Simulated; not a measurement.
**The complex N_C-V_Si in SiC (F-43m) at charge −1**

How does the lattice of SiC (F-43m) respond to N_C-V_Si at charge −1, and which states lie at the filling edge? The model is a cell of 64 host atoms with 1 site emptied and 1 N put on a site of the host.

Calculated with an electronic-structure code; plane-wave PAW DFT, HSE06; relaxation and single points of a defect supercell at fixed charge in a uniform background.

**1. The structure**

The cell holds 63 atoms: 31 Si, 31 C and 1 N. Its edges and angles: a = 8.714 Å, b = 8.714 Å, c = 8.714 Å, α = 90.0°, β = 90.0°, γ = 90.0°. It derives from SiC (space group F-43m). Nearest the centre at fractional (0.438, 0.438, 0.438): N8 at 0.94 Å, Si12 at 2.37 Å, C31 at 2.37 Å, Si19 at 2.37 Å, C46 at 2.37 Å, C53 at 2.37 Å, Si34 at 2.37 Å, C21 at 3.22 Å. The cell carries charge −1.

The host's dielectric constants go in as inputs: 7.01 for the electrons alone, 10.34 with the ions, computed on the host (DFPT, PBEsol, on the LDA cell), and a cell off the functional's own equilibrium shifts the ionic part.

The cell's shortest repeat is 8.7 Å.

The run is spin-polarised, with the moment locked to 2 μB.

**2. Geometry, HSE06**

Random displacements of about 0.05 Å break the site symmetry at the start, so that the relaxation can reach a distorted minimum if there is one. Forces are taken at the zone centre alone. The cell holds 1 electron more than the neutral one, with a uniform background that keeps it neutral on the whole. The moment is locked at 2 μB to get this spin state; other moments, where tried, are runs of their own.

File qm1_M2.relax_smeared/input.yaml:

```yaml
crystal:
  lattice:
    - [8.7137064, 0.0, 0.0]
    - [0.0, 0.0, -8.7137064]
    - [0.0, 8.7137064, 0.0]
  atoms:
    - { symbol: Si, position: [0.0, 0.0, 0.0] }
    - { symbol: Si, position: [0.0, 0.25, 0.25] }
    - { symbol: Si, position: [0.25, 0.0, 0.25] }
    - { symbol: Si, position: [0.25, 0.25, 0.0] }
    - { symbol: C, position: [0.125, 0.125, 0.375] }
    - { symbol: C, position: [0.125, 0.375, 0.125] }
    - { symbol: C, position: [0.375, 0.125, 0.125] }
    - { symbol: "N", position: [0.375, 0.375, 0.375] }
    - { symbol: Si, position: [0.0, 0.0, 0.5] }
    - { symbol: Si, position: [0.0, 0.25, 0.75] }
    - { symbol: Si, position: [0.25, 0.0, 0.75] }
    - { symbol: Si, position: [0.25, 0.25, 0.5] }
    - { symbol: C, position: [0.125, 0.125, 0.875] }
    - { symbol: C, position: [0.125, 0.375, 0.625] }
    - { symbol: C, position: [0.375, 0.125, 0.625] }
    - { symbol: C, position: [0.375, 0.375, 0.875] }
    - { symbol: Si, position: [0.0, 0.5, 0.0] }
    - { symbol: Si, position: [0.0, 0.75, 0.25] }
    - { symbol: Si, position: [0.25, 0.5, 0.25] }
    - { symbol: Si, position: [0.25, 0.75, 0.0] }
    - { symbol: C, position: [0.125, 0.625, 0.375] }
    - { symbol: C, position: [0.125, 0.875, 0.125] }
    - { symbol: C, position: [0.375, 0.625, 0.125] }
    - { symbol: C, position: [0.375, 0.875, 0.375] }
    - { symbol: Si, position: [0.0, 0.5, 0.5] }
    - { symbol: Si, position: [0.0, 0.75, 0.75] }
    - { symbol: Si, position: [0.25, 0.5, 0.75] }
    - { symbol: Si, position: [0.25, 0.75, 0.5] }
    - { symbol: C, position: [0.125, 0.625, 0.875] }
    - { symbol: C, position: [0.125, 0.875, 0.625] }
    - { symbol: C, position: [0.375, 0.625, 0.625] }
    - { symbol: C, position: [0.375, 0.875, 0.875] }
    - { symbol: Si, position: [0.5, 0.0, 0.0] }
    - { symbol: Si, position: [0.5, 0.25, 0.25] }
    - { symbol: Si, position: [0.75, 0.0, 0.25] }
    - { symbol: Si, position: [0.75, 0.25, 0.0] }
    - { symbol: C, position: [0.625, 0.125, 0.375] }
    - { symbol: C, position: [0.625, 0.375, 0.125] }
    - { symbol: C, position: [0.875, 0.125, 0.125] }
    - { symbol: C, position: [0.875, 0.375, 0.375] }
    - { symbol: Si, position: [0.5, 0.0, 0.5] }
    - { symbol: Si, position: [0.5, 0.25, 0.75] }
    - { symbol: Si, position: [0.75, 0.0, 0.75] }
    - { symbol: Si, position: [0.75, 0.25, 0.5] }
    - { symbol: C, position: [0.625, 0.125, 0.875] }
    - { symbol: C, position: [0.625, 0.375, 0.625] }
    - { symbol: C, position: [0.875, 0.125, 0.625] }
    - { symbol: C, position: [0.875, 0.375, 0.875] }
    - { symbol: Si, position: [0.5, 0.5, 0.0] }
    - { symbol: Si, position: [0.5, 0.75, 0.25] }
    - { symbol: Si, position: [0.75, 0.5, 0.25] }
    - { symbol: Si, position: [0.75, 0.75, 0.0] }
    - { symbol: C, position: [0.625, 0.625, 0.375] }
    - { symbol: C, position: [0.625, 0.875, 0.125] }
    - { symbol: C, position: [0.875, 0.625, 0.125] }
    - { symbol: C, position: [0.875, 0.875, 0.375] }
    - { symbol: Si, position: [0.5, 0.75, 0.75] }
    - { symbol: Si, position: [0.75, 0.5, 0.75] }
    - { symbol: Si, position: [0.75, 0.75, 0.5] }
    - { symbol: C, position: [0.625, 0.625, 0.875] }
    - { symbol: C, position: [0.625, 0.875, 0.625] }
    - { symbol: C, position: [0.875, 0.625, 0.625] }
    - { symbol: C, position: [0.875, 0.875, 0.875] }
  host:
    repeats: [2, 2, 2]
    atoms:
      - { symbol: Si, position: [0.0, 0.0, 0.0] }
      - { symbol: Si, position: [0.0, 0.5, 0.5] }
      # ... 6 more atoms of the perfect host
total_charge: -1
basis:
  ecutwfc: 420
  xc_grid: 2
hamiltonian:
  xc: hse06
kpoints:
  mp_grid: { grid: [1, 1, 1] }
magnetization:
  spin_polarized: true
  initial_magnetization: 2
  spin_locking: { lock_magnetization: hard }
scf:
  occupations: { method: fermi_dirac, width: 0.01 }
  max_iter: 80
output:
  forces: true
  charged_corrections:
    epsilon: 7.01
    static_epsilon: 10.34
    defect_position: [0.4375, 0.4375, 0.4375]
relax:
  f_tol: 0.01
  max_steps: 80
  random_displacement: { amplitude: 0.05, seed: 9486 }
checkpoint:
  write: "../qm1_M2.relax_smeared.run"
  compress: false
  write_wavefunctions: true
  write_every: 100000
```

Command:

```bash
> dft run input.yaml --threads 4 --pin off --max-ram 11304MiB --backend cpu --events-out ev --progress --plain --runs-dir out
```

Numbers of over 12 decimals in the logs are rounded to 6 here.

The log of the run:

```text
[... repeated set-up lines and file paths are left out, and long positions are rounded to six places ...]
exact exchange: scf.exx.singularity resolves to wigner_seitz, which cuts the screened interaction at the faces of the exchange supercell's Wigner-Seitz cell, so that each pair interacts once, at the shortest of its separations (the periodic images that this [...]
Engine: dft, aarch64-unknown-linux-gnu
Pseudopotentials: kind: paw
Pseudopotential: Si, paw, valence charge 4, recommended cutoff 420 eV (normal), Si.paw
Pseudopotential: C, paw, valence charge 4, recommended cutoff 420 eV (normal), C.paw
Pseudopotential: N, paw, valence charge 5, recommended cutoff 420 eV (normal), N.paw
Functional definition: HSE06
  parameter a = 0.25
  parameter omega = 0.11/bohr
  exchange = pbe_x - a*pbe_x_sr(omega) + a*exact_x_sr(omega)
  correlation = pbe_c
Crystal: 63 atoms, lattice volume = 661.620 Å³
Basis set: ecut = 420 eV, 13037 PW (Γ), exchange–correlation on 120×120×120 points (8 copies of the dense FFT grid, shifted against one another)
Bands: 191, of which v1, the nominal top of the filled ones, is band 127 counted from 1 (126 counted from 0)
Symmetry: 1 space group operations
k-points: 1
Non-local potential: Si, projectors of the file, l = 0: 2, l = 1: 2, l = 2: 2
Non-local potential: C, projectors of the file, l = 0: 2, l = 1: 2, l = 2: 1
Non-local potential: N, projectors of the file, l = 0: 2, l = 1: 2, l = 2: 1
PAW form: soft (Blöchl's): semilocal exchange-correlation on the pseudo side does not see the compensation charge
PAW frozen core: Si, regenerated for the run's functional, and the local potential with it (the file was generated under x = pbe(κ = 0.804, μ = 0.219515), c = pbe(β = 0.066725))
PAW frozen core: C, regenerated for the run's functional, and the local potential with it (the file was generated under x = pbe(κ = 0.804, μ = 0.219515), c = pbe(β = 0.066725))
PAW frozen core: N, regenerated for the run's functional, and the local potential with it (the file was generated under x = pbe(κ = 0.804, μ = 0.219515), c = pbe(β = 0.066725))
PAW one-centre angular grid: Si, 110 points (default); XC on 64 Gauss nodes
PAW one-centre angular grid: C, 110 points (default); XC on 64 Gauss nodes
PAW one-centre angular grid: N, 110 points (default); XC on 64 Gauss nodes
Initial density: superposition of atomic densities (chi_scale 0.1, normalization cell, long waves kept (reshape's long-wave potential 0.29 eV rms))
Starting moments: Σ|m| = 2 μB on 63 of 63 sites
Initial wavefunctions: pseudopotential atomic-orbital guess
Functional: x = pbe(κ = 0.804, μ = 0.219515), c = pbe(β = 0.066725), warm-up for x = pbe(κ = 0.804, μ = 0.219515) + 0.25 (exact − pbe) at short range (hse, ω = 0.207870 Å⁻¹), c = pbe(β = 0.066725); [...]
iter 1 solved again at ethr=7.85e-2 eV; its pass at ethr=1.00e-1 eV (dr2=1.99e2 eV) is discarded
SCF iter   1: F=—  HF=-27922.037255 eV  |F-HF|=—  |Δ(HF+E_count)|=         —  Δρ=7.78e-2 (↑7.62e-2 ↓7.78e-2)  dr2=1.99e2  dr2_m=6.43e-1  M=2.000 μB ∫|m|=2.019 μB  β_m=0.30  ethr=7.85e-2  ⟨swp⟩=2.0  Hψ=2182  notcnv=0
preconditioner: auto → none  [insulator: Δε(μ)=0.173 eV  Ē_g=12.732 eV  σ=0.010 eV  W_gap=1.00  n_scr=146 (ndim 8)  ℏωp=23.0 eV  f_vac=0.000  D(μ)=0.03/eV (n_scr^D=0)]
SCF iter   2: F=—  HF=-27870.773138 eV  |F-HF|=—  |Δ(HF+E_count)|=    5.13e1  Δρ=3.34e-2 (↑3.07e-2 ↓3.34e-2)  dr2=3.29e1  dr2_m=1.07e-1  M=2.000 μB ∫|m|=2.014 μB  β_m=0.34  ethr=7.84e-2  ⟨swp⟩=5.0  Hψ=877  notcnv=0
SCF iter   3: F=—  HF=-27868.398523 eV  |F-HF|=—  |Δ(HF+E_count)|=    2.37e0  Δρ=2.50e-2 (↑2.12e-2 ↓2.50e-2)  dr2=2.55e1  dr2_m=1.89e-1  M=2.000 μB ∫|m|=2.039 μB  β_m=0.29  ethr=1.30e-2  ⟨swp⟩=8.0  Hψ=1149  notcnv=0
iter 4 solved again at ethr=8.32e-4 eV; its pass at ethr=1.00e-2 eV (dr2=2.11e0 eV) is discarded
SCF iter   4: F=—  HF=-27864.893593 eV  |F-HF|=—  |Δ(HF+E_count)|=    3.50e0  Δρ=1.35e-2 (↑1.23e-2 ↓1.35e-2)  dr2=2.14e0  dr2_m=1.58e-1  M=2.000 μB ∫|m|=2.061 μB  β_m=0.49  ethr=8.32e-4  ⟨swp⟩=5.0  Hψ=1788  notcnv=0  defer=2
SCF iter   5: F=—  HF=-27865.402599 eV  |F-HF|=—  |Δ(HF+E_count)|=   5.09e-1  Δρ=1.02e-2 (↑1.02e-2 ↓7.11e-3)  dr2=4.75e0  dr2_m=2.56e-2  M=2.000 μB ∫|m|=2.092 μB  β_m=0.41  ethr=8.32e-4  ⟨swp⟩=9.0  Hψ=1179  notcnv=0  defer=4
SCF iter   6: F=—  HF=-27865.003613 eV  |F-HF|=—  |Δ(HF+E_count)|=   3.99e-1  Δρ=3.92e-3 (↑3.92e-3 ↓3.32e-3)  dr2=6.32e-1  dr2_m=2.54e-2  M=2.000 μB ∫|m|=2.130 μB  β_m=0.34  ethr=8.32e-4  ⟨swp⟩=9.0  Hψ=1111  notcnv=0  defer=2
SCF iter   7: F=—  HF=-27864.937161 eV  |F-HF|=—  |Δ(HF+E_count)|=   6.65e-2  Δρ=1.88e-3 (↑1.88e-3 ↓1.31e-3)  dr2=2.94e-2  dr2_m=1.21e-2  M=2.000 μB ∫|m|=2.150 μB  β_m=0.33  ethr=2.49e-4  ⟨swp⟩=8.0  Hψ=1017  notcnv=0  defer=2
SCF iter   8: F=—  HF=-27864.941559 eV  |F-HF|=—  |Δ(HF+E_count)|=   4.40e-3  Δρ=1.36e-3 (↑1.36e-3 ↓8.96e-4)  dr2=7.40e-3  dr2_m=6.66e-3  M=2.000 μB ∫|m|=2.158 μB  β_m=0.46  ethr=1.16e-5  ⟨swp⟩=8.0  Hψ=1140  notcnv=0  defer=4
SCF iter   9: F=—  HF=-27864.950131 eV  |F-HF|=—  |Δ(HF+E_count)|=   8.57e-3  Δρ=7.68e-4 (↑7.68e-4 ↓6.46e-4)  dr2=1.20e-2  dr2_m=2.36e-3  M=2.000 μB ∫|m|=2.170 μB  β_m=0.40  ethr=2.91e-6  ⟨swp⟩=8.0  Hψ=1167  notcnv=0  defer=4
SCF iter  10: F=—  HF=-27864.950936 eV  |F-HF|=—  |Δ(HF+E_count)|=   8.05e-4  Δρ=3.16e-4 (↑2.75e-4 ↓3.16e-4)  dr2=9.60e-4  dr2_m=4.35e-4  M=2.000 μB ∫|m|=2.179 μB  β_m=0.41  ethr=2.91e-6  ⟨swp⟩=8.0  Hψ=1115  notcnv=0  defer=1
SCF iter  11: F=—  HF=-27864.951149 eV  |F-HF|=—  |Δ(HF+E_count)|=   2.13e-4  Δρ=2.29e-4 (↑2.04e-4 ↓2.29e-4)  dr2=5.08e-4  dr2_m=2.44e-4  M=2.000 μB ∫|m|=2.182 μB  β_m=0.40  ethr=3.78e-7  ⟨swp⟩=4.5  Hψ=754  notcnv=0  defer=1
SCF iter  12: F=—  HF=-27864.951403 eV  |F-HF|=—  |Δ(HF+E_count)|=   2.54e-4  Δρ=1.22e-4 (↑1.22e-4 ↓1.03e-4)  dr2=2.88e-4  dr2_m=5.13e-5  M=2.000 μB ∫|m|=2.185 μB  β_m=0.37  ethr=2.00e-7  ⟨swp⟩=4.0  Hψ=821  notcnv=0
SCF iter  13: F=—  HF=-27864.951430 eV  |F-HF|=—  |Δ(HF+E_count)|=   2.71e-5  Δρ=8.39e-5 (↑6.60e-5 ↓8.39e-5)  dr2=4.42e-5  dr2_m=2.69e-5  M=2.000 μB ∫|m|=2.186 μB  β_m=0.42  ethr=1.13e-7  ⟨swp⟩=4.0  Hψ=710  notcnv=0
SCF iter  14: F=—  HF=-27864.951467 eV  |F-HF|=—  |Δ(HF+E_count)|=   3.66e-5  Δρ=3.61e-5 (↑3.30e-5 ↓3.61e-5)  dr2=6.73e-6  dr2_m=6.35e-6  M=2.000 μB ∫|m|=2.186 μB  β_m=0.48  ethr=1.74e-8  ⟨swp⟩=4.0  Hψ=787  notcnv=0
SCF iter  15: F=—  HF=-27864.951475 eV  |F-HF|=—  |Δ(HF+E_count)|=   8.65e-6  Δρ=2.38e-5 (↑1.67e-5 ↓2.38e-5)  dr2=4.78e-6  dr2_m=2.14e-6  M=2.000 μB ∫|m|=2.186 μB  β_m=0.49  ethr=2.65e-9  ⟨swp⟩=4.0  Hψ=824  notcnv=0
[...]
SCF iter   4: F=—  HF=-27887.879195 eV  |F-HF|=—  |Δ(HF+E_count)|=   3.11e-6  Δρ=4.50e-5 (↑3.10e-5 ↓4.50e-5)  dr2=1.95e-5  dr2_m=5.95e-6  M=2.000 μB ∫|m|=2.287 μB  β_m=0.49  ethr=3.37e-8  ⟨swp⟩=5.0  Hψ=788  notcnv=0
SCF iter   5: F=—  HF=-27887.879197 eV  |F-HF|=—  |Δ(HF+E_count)|=   2.14e-6  Δρ=2.35e-5 (↑1.75e-5 ↓2.35e-5)  dr2=2.85e-6  dr2_m=1.90e-6  M=2.000 μB ∫|m|=2.287 μB  β_m=0.54  ethr=7.18e-9  ⟨swp⟩=4.5  Hψ=740  notcnv=0  defer=3
SCF iter   6: F=—  HF=-27887.879199 eV  |F-HF|=—  |Δ(HF+E_count)|=   1.87e-6  Δρ=1.13e-5 (↑8.25e-6 ↓1.13e-5)  dr2=9.80e-7  dr2_m=4.91e-7  M=2.000 μB ∫|m|=2.287 μB  β_m=0.57  ethr=1.08e-9  ⟨swp⟩=5.0  Hψ=789  notcnv=0
SCF iter   7: F=—  HF=-27887.879200 eV  |F-HF|=—  |Δ(HF+E_count)|=   4.71e-7  Δρ=4.71e-6 (↑4.71e-6 ↓3.09e-6)  dr2=3.00e-7  dr2_m=6.97e-8  M=2.000 μB ∫|m|=2.287 μB  β_m=0.54  ethr=3.63e-10  ⟨swp⟩=5.0  Hψ=797  notcnv=0
SCF iter   8: F=—  HF=-27887.879200 eV  |F-HF|=—  |Δ(HF+E_count)|=   1.51e-8  Δρ=3.03e-6 (↑2.27e-6 ↓3.03e-6)  dr2=1.01e-7  dr2_m=3.46e-8  M=2.000 μB ∫|m|=2.287 μB  β_m=0.56  ethr=1.14e-10  ⟨swp⟩=4.5  Hψ=742  notcnv=0  defer=1
SCF iter   9: F=-27887.879200 eV  HF=-27887.879200 eV  |F-HF|=4.73e-9  |Δ(HF+E_count)|=   2.09e-8  Δρ=1.78e-6 (↑1.23e-6 ↓1.78e-6)  dr2=2.17e-8  dr2_m=1.14e-8  M=2.000 μB ∫|m|=2.287 μB  ethr=3.58e-11  ⟨swp⟩=5.0  Hψ=761  notcnv=0
SCF 12 converged in 9 iterations: F = -27887.879200 eV  dr2 = 2.17e-8
  Residual-converged pass: ⟨swp⟩=2.0  Hψ=551  notcnv=0  max |occ|·‖R‖ = 5.5e-6 eV (tolerance 6.7e-6 eV)  dr2=2.21e-8  dr2_m=1.15e-8  dr2_onsite=7.15e-10  max |Δocc| = 0.0e0
hybrid outer 1: dexx = +2.280e-3 eV, tail = 3.59e-7 eV
SCF iter   1: F=—  HF=-27887.879188 eV  |F-HF|=—  |Δ(HF+E_count)|=         —  Δρ=2.52e-6 (↑1.57e-6 ↓2.52e-6)  dr2=5.82e-8  dr2_m=1.78e-8  M=2.000 μB ∫|m|=2.287 μB  β_m=0.30  ethr=7.07e-10  ⟨swp⟩=11.0  Hψ=1307  notcnv=0
SCF iter   2: F=—  HF=-27887.879188 eV  |F-HF|=—  |Δ(HF+E_count)|=   2.41e-9  Δρ=1.68e-6 (↑1.42e-6 ↓1.68e-6)  dr2=1.09e-8  dr2_m=1.10e-8  M=2.000 μB ∫|m|=2.287 μB  β_m=0.39  ethr=2.21e-11  ⟨swp⟩=4.5  Hψ=698  notcnv=0  defer=2
SCF iter   3: F=-27887.879188 eV  HF=-27887.879188 eV  |F-HF|=2.63e-9  |Δ(HF+E_count)|=   7.95e-9  Δρ=1.00e-6 (↑1.00e-6 ↓9.27e-7)  dr2=2.82e-9  dr2_m=4.60e-9  M=2.000 μB ∫|m|=2.287 μB  ethr=4.19e-12  ⟨swp⟩=5.0  Hψ=796  notcnv=0  defer=1
SCF 13 converged in 3 iterations: F = -27887.879188 eV  dr2 = 2.82e-9
  Residual-converged pass: ⟨swp⟩=2.0  Hψ=622  notcnv=0  max |occ|·‖R‖ = 1.4e-6 eV (tolerance 1.6e-6 eV)  dr2=2.88e-9  dr2_m=4.59e-9  dr2_onsite=2.84e-10  max |Δocc| = 0.0e0
hybrid outer 2: dexx = +1.271e-8 eV, tail = 1.54e-8 eV, Δε = 7.74e-5 eV (about 3.10e-5 eV left of the loop's levels), ΔF = 1.29e-3 eV/Å (tail 1.08e-3)
this state was not tested for a lower state beside it, because the functional holds exact exchange (a hybrid, or Hartree-Fock), whose exchange loop this test does not read (fock_operator); [...]
relax step   6: F+E_penalty+E_count = -27887.87918799 eV  Δ(F+E_penalty+E_count) = -2.764e-4 eV  max|allowed force component| = 7.504e-3 eV/Å  Δτ_max = 0.0078 Å  (12 SCF iters, accepted)
hybrid SCF converged: 2 outer / 12 inner (+0 warm-up), last move |dexx| = 1.27e-8 eV, tail = 1.54e-8 eV
Magnetization: 2.0000 μB (128.0000 up, 126.0000 down)
Absolute magnetization: 2.2913 μB (∫|ρ↑−ρ↓|, with the PAW one-centre terms)
Spin contamination: 0.0246 ħ² per cell (⟨S²⟩ above its minimum at these occupations)
Per-site moments (μB) at R_I (Å): [(2.5437073207931027e-5, 0.776432), (-0.000328238, 0.776904), (-0.000328271, 0.776904), [... 60 left out ...]
Free energy (F): -27887.879188 eV
Harris-Foulkes:  -27887.879188 eV  (|F-HF|=2.63e-9)
Internal energy: -27887.879188 eV  (E = F + TS)
E sigma→0 (E₀):  -27887.879188 eV
Fermi energy:    10.116632 (↑ 9.972201, ↓ 10.122344) eV
--- Per-component energies (eV) ---
  E_band       = 532.251068
  E_kinetic    = 4366.534126
  E_local      = -3659.099057  (includes V_loc(G=0)·N_el)
  E_nonlocal   = 1613.291901
  E_hartree    = 1151.019721
  E_xc         = -2712.075793
  E_vxc        = -2807.831139  (∫ρ·V_xc dr)
  E_exx        = -487.029280  (= α·E_x^exact, valence–valence)
  E_paw        = -19258.024544  (= ΣΔE_a)
  E_vpaw       = -308.626046  (= ΣTr[D̂ρ^β])
  E_aug_tail   = 0.000450  (compensation charges beyond the density's cutoff)
  E_ewald      = -8900.108194
  E_core_change = -2.388519  (= ΣΔE_core)
  E_smearing   = -0.000000  (= −TS)
  E_closure    = 0.000000  (closes the sum)
  E_deformation_potential = -17.687375  (in the stress; not in F)
  Σ components = -27887.879188   (vs F -27887.879188, Δ=-3.64e-12)
--- Forces (eV/Å), atoms counted from 1 ---
  atom   1  Si    -0.00001398     0.00044146    -0.00014742
  atom   2  Si     0.00055677    -0.00001383     0.00015981
  [... 5 atoms left out ...]
  atom   8  N     -0.00064589    -0.00060382     0.00042082
  [... 3 atoms left out ...]
  atom  12  Si    -0.00079844    -0.00139119     0.00159973
  [... 6 atoms left out ...]
  atom  19  Si    -0.00154614    -0.00097063     0.00072623
  [... 1 atom left out ...]
  atom  21  C      0.00048955     0.00083279     0.00009561
  [... 5 atoms left out ...]
  atom  27  Si    -0.00575003     0.00359142     0.00750330
  atom  28  Si    -0.00648191    -0.00713595    -0.00392603
  [... 2 atoms left out ...]
  atom  31  C     -0.00312004     0.00226614    -0.00251769
  [... 2 atoms left out ...]
  atom  34  Si    -0.00123951    -0.00058879     0.00148861
  [... 11 atoms left out ...]
  atom  46  C      0.00221501     0.00192650     0.00273644
  [... 6 atoms left out ...]
  atom  53  C      0.00202255    -0.00253426    -0.00185122
  [... 10 atoms left out ...]
  max |Σ_I F_I| component: 3.86e-5 eV/Å
--- Charged-cell corrections in eV (Makov–Payne, q = -1.000 e, ε = 10.340) ---
  F (periodic)     = -27887.879188  (uncorrected; the corrections below are reported, never added to it)
  E_corr1          = +0.226727  (monopole, q²α_M/2εL)
  F Makov-Payne    = -27887.652461  (F + E_corr1; no measured alignment; for a localised charge, not one spread in a band: unchecked)
  no potential alignment in this run, which stands beside a crystal: run the host's input off dft write-host-input, and read the two finished runs by dft place-levels (neither reads a slab, a wire or a sheet, whose cell leaves a vacuum)
--- Band table (eV) ---
  k-point 0 ↑: bands = ["-9.0185", "-8.0934", "-6.7285", "-6.7284", [... 165 left out ...] "17.0231", "17.0276", "17.0698", "17.0698"]
  k-point 0 ↓: bands = ["-9.0106", "-8.0618", "-6.7100", "-6.7099", [... 165 left out ...] "17.0243", "17.0278", "17.0709", "17.0709"]
  guard bands above this table: 18 of the run's 191 bands. The solve was not asked for them (output.publish_guard_bands: true or output.eigenvalues: true publishes all)
--- Relaxed structure (6 steps of the walk, 5 accepted, 0 SCFs on fresh bases) ---
  F+E_penalty+E_count = -27887.87918799 eV   max|allowed force component| = 7.504e-3 eV/Å
  atoms:
    - { symbol: Si, position: [0.000151, -3.975786423921854e-5, -0.000293] }
    - { symbol: Si, position: [-0.000170, 0.249786, 0.249534] }
    [... 5 atoms left out ...]
    - { symbol: N, position: [0.357242, 0.357047, 0.356793] }
    [... 3 atoms left out ...]
    - { symbol: Si, position: [0.251625, 0.251440, 0.494199] }
    [... 6 atoms left out ...]
    - { symbol: Si, position: [0.251628, 0.494448, 0.251180] }
    [... 1 atom left out ...]
    - { symbol: C, position: [0.127737, 0.622377, 0.374765] }
    [... 5 atoms left out ...]
    - { symbol: Si, position: [0.252745, 0.500114, 0.748099] }
    - { symbol: Si, position: [0.252752, 0.748347, 0.499860] }
    [... 2 atoms left out ...]
    - { symbol: C, position: [0.365342, 0.637081, 0.636832] }
    [... 2 atoms left out ...]
    - { symbol: Si, position: [0.494642, 0.251435, 0.251175] }
    [... 11 atoms left out ...]
    - { symbol: C, position: [0.637277, 0.365143, 0.636839] }
    [... 6 atoms left out ...]
    - { symbol: C, position: [0.637283, 0.637096, 0.364883] }
    [... 10 atoms left out ...]
```

Wall time 7.9 min (4 threads of Arm Neoverse V2, shared host); peak memory 1.8 GiB.

The steps of the relaxation:

| step | energy less that of the first step (eV) | largest force component (eV/Å) |
| --- | --- | --- |
| 1 | 0.0000 | 3.3496 |
| 2 | -2.7033 | 1.6694 |
| 3 | -3.6130 | 0.1480 |
| 4 | -3.6097 | 0.1859 |
| 5 | -3.6211 | 0.0225 |
| 6 | -3.6214 | 0.0075 |

Relaxation step 4 was tried and not accepted.

The atoms that moved most (Å, from the sites as typed, ahead of the random displacement, the mean shift of all atoms taken out):

| atom | dx | dy | dz | length |
| --- | --- | --- | --- | --- |
| N8 | -0.156 | -0.157 | 0.157 | 0.271 |
| C53 | 0.105 | -0.086 | -0.105 | 0.172 |
| C46 | 0.105 | 0.105 | 0.086 | 0.172 |
| C31 | -0.086 | 0.105 | -0.105 | 0.172 |
| Si19 | 0.012 | 0.012 | 0.048 | 0.052 |
| Si12 | 0.012 | -0.048 | -0.012 | 0.052 |
| Si34 | -0.048 | 0.012 | -0.012 | 0.051 |
| C21 | 0.022 | 0.000 | 0.023 | 0.032 |

The largest force component ends at 0.0075 eV/Å, within the tolerance of 0.01 eV/Å. The energy fell by 3.62 eV, counted from the randomly displaced start.

The atoms nearest to the centre after the run:

| atom | distance (Å) |
| --- | --- |
| N8 | 1.215 |
| Si12 | 2.344 |
| Si19 | 2.346 |
| Si34 | 2.348 |
| C31 | 2.537 |
| C46 | 2.539 |
| C53 | 2.541 |
| C14 | 3.189 |
| C15 | 3.190 |
| C21 | 3.191 |
| C37 | 3.193 |
| C23 | 3.193 |
| C38 | 3.194 |
| Si27 | 3.196 |
| Si42 | 3.197 |
| Si28 | 3.197 |

(Continued in part 2 of 2.)

[Logs are printed without paths, hosts, clocks, repeated set-up lines and the standing remarks that a program may print on its own settings, such as how far it seeks lower states.]

[Hosts, paths, dates, database ids (printed as entryN), source tags and the programs' standing remarks are cut or masked in the printed files.]

[A defect's name tells the site on which it was built; relaxed atoms can leave that site.]

[For some hosts the program warned that the k-mesh of the response run may be too coarse for force constants and the static dielectric constant; such warnings are not shown here.]
